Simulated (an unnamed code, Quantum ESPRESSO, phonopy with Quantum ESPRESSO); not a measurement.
# Heat capacity, zero-point energy and entropy of zinc-blende GaP from moments of its phonon spectrum

A transient thermal model of a GaP device needs a heat capacity, and a calculation of growth equilibria needs vibrational energies and entropies. It is convenient to replace the whole phonon spectrum by one characteristic temperature. We ask what this costs for three quantities: the heat capacity at 200 K, the zero-point energy and the entropy at 550 K.

## From one mode to a spectrum

A harmonic mode of angular frequency ω contributes

C = k_B x² eˣ/(eˣ − 1)², x = ħω/k_B T.

For small x this is k_B(1 − x²/12 + x⁴/240 − …). A mole of atoms has 3R/k_B modes, so the first quantum correction to the classical value 3R depends only on the mean square frequency. A model with the correct ⟨ω²⟩ therefore has the correct high-temperature approach to 3R built in.

The Debye approximation replaces the true spectrum by g(ω) = 3ω²/ω_D³ up to a cut-off ω_D. Its averages are

⟨ω⟩ = (3/4) ω_D, ⟨ω²⟩ = (3/5) ω_D², ⟨ln ω⟩ = ln ω_D − 1/3.

We choose ω_D to reproduce the true ⟨ω²⟩ and write Θ₂ = ħω_D/k_B. Averaging the mode heat capacity gives, with x_D = Θ₂/T,

C_D = (9R/x_D³) I, I = ∫₀^(x_D) t⁴eᵗ/(eᵗ − 1)² dt.

The Einstein approximation puts every mode at one frequency. The same ⟨ω²⟩ requires x_E = √(3/5) x_D, and

C_E = 3R x_E² e^(x_E)/(e^(x_E) − 1)².

Each mode has zero-point energy ħω/2. With three modes an atom, the Debye shape gives

Z = (3/2) ħ⟨ω⟩ = (9/8) k_B Θ₂.

For the entropy we expand the mode expression at small x and average, without assuming a shape:

S = 3R[1 + ln(k_B T/ħω_log) + ⟨x²⟩/24 − ⟨x⁴⟩/960 + …],

where ω_log is the geometric mean frequency. We stop after the ⟨x²⟩ term. This formula takes two moments, so it is not a one-parameter model.

## Data for GaP

| quantity | symbol | value | unit | origin |
| --- | --- | --- | --- | --- |
| Debye temperature that reproduces the mean square frequency of the computed spectrum | Θ_2 | 491.0 | K | computed [1] |
| geometric mean frequency of the spectrum | ν~_log | 202.9 | cm⁻¹ | computed [1] |
| temperature for the heat capacity | T | 200 | K | chosen condition |
| temperature for the entropy | T' | 550 | K | chosen condition |
| arithmetic mean frequency of the spectrum | ⟨ν~⟩ | 238.1 | cm⁻¹ | computed [1] |
| highest frequency of the spectrum | ν~_max | 357.9 | cm⁻¹ | computed [1] |

[1] Computed: Quantum ESPRESSO runs, post-processed by phonopy 4.10.0, DFT PBE, scalar-relativistic, plane waves, SSSP efficiency pseudopotentials.

Constants: R = 8.3145 J/(mol K); k_B = 8.6173×10⁻⁵ eV/K; hc/k_B = 1.4388 K per cm⁻¹.

The moments come from a phonon calculation by finite displacements. It leaves out the long-range electric field that raises the longitudinal optical modes near the zone centre; this affects the estimates and their references alike. Starting structures of one or more of the runs came from the Crystallography Open Database.

The runs behind the computed values (settings):

| task | program | k mesh | q mesh or supercell | occupations | volume an atom (Å³) |
| --- | --- | --- | --- | --- | --- |
| phonons by finite displacements | phonopy with Quantum ESPRESSO | 4×4×4 | 2×2×2 | – 0.002 Ry | 20.867 |

## Heat capacity at 200 K

The reduced Debye temperature is

x_D = 491.0 K/200 K = 2.455.

We evaluate the integrand at nine evenly spaced points. It behaves as t² near the origin and so vanishes there.

Integrand t⁴eᵗ/(eᵗ − 1)² at 9 even points from 0 to the upper limit (arithmetic):

| t | integrand | Simpson weight |
| --- | --- | --- |
| 0 | 0 | 1 |
| 0.3069 | 0.09344 | 4 |
| 0.6138 | 0.3651 | 2 |
| 0.9206 | 0.7901 | 4 |
| 1.228 | 1.331 | 2 |
| 1.534 | 1.942 | 4 |
| 1.841 | 2.575 | 2 |
| 2.148 | 3.185 | 4 |
| 2.455 | 3.732 | 1 |

Simpson's rule multiplies the weighted sum by a third of the step, which is 2.455/8 = 0.3069:

I = 3.715.

The Debye heat capacity, for a mole of atoms, is

C_D = 9 × 8.3145 J/(mol K) × 3.715/2.455³ = 18.79 J/(mol K).

For the Einstein model,

x_E = √0.6 × 2.455 = 1.902, e^(x_E) = 6.699, (e^(x_E) − 1)² = 5.699² = 32.48,

C_E = 3 × 8.3145 J/(mol K) × 1.902² × 6.699/32.48 = 18.61 J/(mol K).

A mole of GaP formula units has twice these heat capacities.

## Zero-point energy

Z = (9/8) × 8.6173×10⁻⁵ eV/K × 491.0 K × 10³ meV/eV = 47.60 meV an atom.

The cut-off belonging to Θ₂, as a wavenumber, is

ν̃_D = 491.0 K/(1.4388 K per cm⁻¹) = 341.3 cm⁻¹.

This lies near the computed top of the spectrum, 357.9 cm⁻¹. The mean is less well matched:

⟨ν̃⟩/ν̃_D = 238.1/341.3 = 0.698,

where the Debye shape requires 0.75.

## Entropy at 550 K

The second moment enters through Θ₂:

⟨x²⟩/24 = 0.6 × (491.0/550)²/24 = 0.6 × 0.7970/24 = 0.01992.

Hence

S = 3 × 8.3145 J/(mol K) × [1 + ln(550/(1.4388 × 202.9)) + 0.01992] = 41.24 J/(mol K).

A Debye spectrum with the true ω_log would have the characteristic temperature

Θ₀ = e^(1/3) × 1.4388 K per cm⁻¹ × 202.9 cm⁻¹ = 407.4 K.

This is 83.6 K below Θ₂. A true one-parameter Debye estimate of the entropy, using Θ₂ alone, would have the same ⟨x²⟩ term but would be lower by 3R ln(Θ₂/Θ₀), roughly 5 J/(mol K).

## Comparison with the full harmonic spectrum

The reference values are sums over the same computed spectrum from which the moments were taken. The comparison therefore tests the assumed shape, not the density functional.

| quantity | this estimate | held against | unit | estimate less reference |
| --- | --- | --- | --- | --- |
| Debye heat capacity at 200 K, against the sum over the full harmonic spectrum | 18.79 | 19.11 (a) | J/(mol K) | −0.32 (−1.7 %) |
| Einstein heat capacity at 200 K, against the sum over the full harmonic spectrum | 18.61 | 19.11 (a) | J/(mol K) | −0.50 (−2.6 %) |
| zero-point energy an atom, against the sum over the full harmonic spectrum | 47.60 | 44.28 (a) | meV | +3.3 (+7.5 %) |
| entropy at 550 K, against the sum over the full harmonic spectrum | 41.24 | 41.24 (a) | J/(mol K) | 0 (+0.0 %) |

(a) Full calculation, as in [1].

The zero-point miss is fully explained. The reference is (3/2)ħ⟨ω⟩ with the true mean, and 0.75 exceeds 0.698 by the same 7 % or so. At fixed ⟨ω²⟩, a lower mean also shows that the true frequencies are more widely spread than the Debye ones. This fits the structure of the spectrum: flat transverse acoustic branches lie low, while the optical branches, in which the light phosphorus atoms move strongly, lie high.

The same spread accounts for the sign of the heat-capacity errors. The mode heat capacity can be written

C = k_B [(x/2)/sinh(x/2)]² = k_B ∏ₙ (1 + x²/4π²n²)⁻², n = 1, 2, …

Each factor is a positive, decreasing and convex function of x², and so is the product. Spreading the modes at fixed ⟨x²⟩ therefore raises the average. The Einstein model, with no spread, is a lower bound for any spectrum with this second moment. The Debye model has some spread and comes closer. It still falls short because, in the full calculation, a wide gap separates the acoustic from the optical branches and the squared frequencies are spread more widely than in the Debye shape.

The small percentages flatter both models somewhat. The full heat capacity is only about 6 J/(mol K) below 3R, and the Debye error is about a twentieth of that reduction.

The entropy agreement tests only the truncation of the series. At 550 K the highest mode has x just below 1, so ⟨x⁴⟩ is smaller than ⟨x²⟩ and the first omitted term is at most about 0.01 J/(mol K). The inputs already hold nearly the whole answer.

For GaP, then, Θ₂ alone serves well for the heat capacity at 200 K, moderately for the zero-point energy and poorly for the entropy, which needs ω_log. At much lower temperatures Θ₂ also fails for the heat capacity, because only the long acoustic waves remain excited and their sound velocities set a different Debye temperature.

## The next calculation

The next model would give the three acoustic branches a Debye spectrum and the three optical branches an Einstein frequency, each with its own second moment. By restoring the separation between the two groups, it should raise the heat capacity at 200 K, lower the zero-point energy and raise the entropy relative to the Debye model with Θ₂.

For comparison with measurements at constant pressure, a quasi-harmonic calculation would follow. It would put C_P above C_V, and thermal expansion would raise the entropy at 550 K above its static-volume value.

Wall times in the study that this comes from, which may hold more runs than are used here (PBE, GaP), all on 4 threads of Arm Neoverse V1, shared host:

| program | run | atoms | k-mesh | cutoff | q-mesh | supercell | runs | wall time |
| --- | --- | --- | --- | --- | --- | --- | --- | --- |
| unnamed code | SCF | 2 | 6×6×6 | 420 eV | – | – | 1 | 2.7 s |
| unnamed code | cell relaxation | 2 | 8×8×8 | 420 eV | – | – | 2 | 3 to 3.4 s each |
| unnamed code | DFPT phonons | 2 | 8×8×8 | 420 eV | 2×2×2 | – | 1 | 27 s |

[This study's Quantum ESPRESSO runs used version 7.5.]
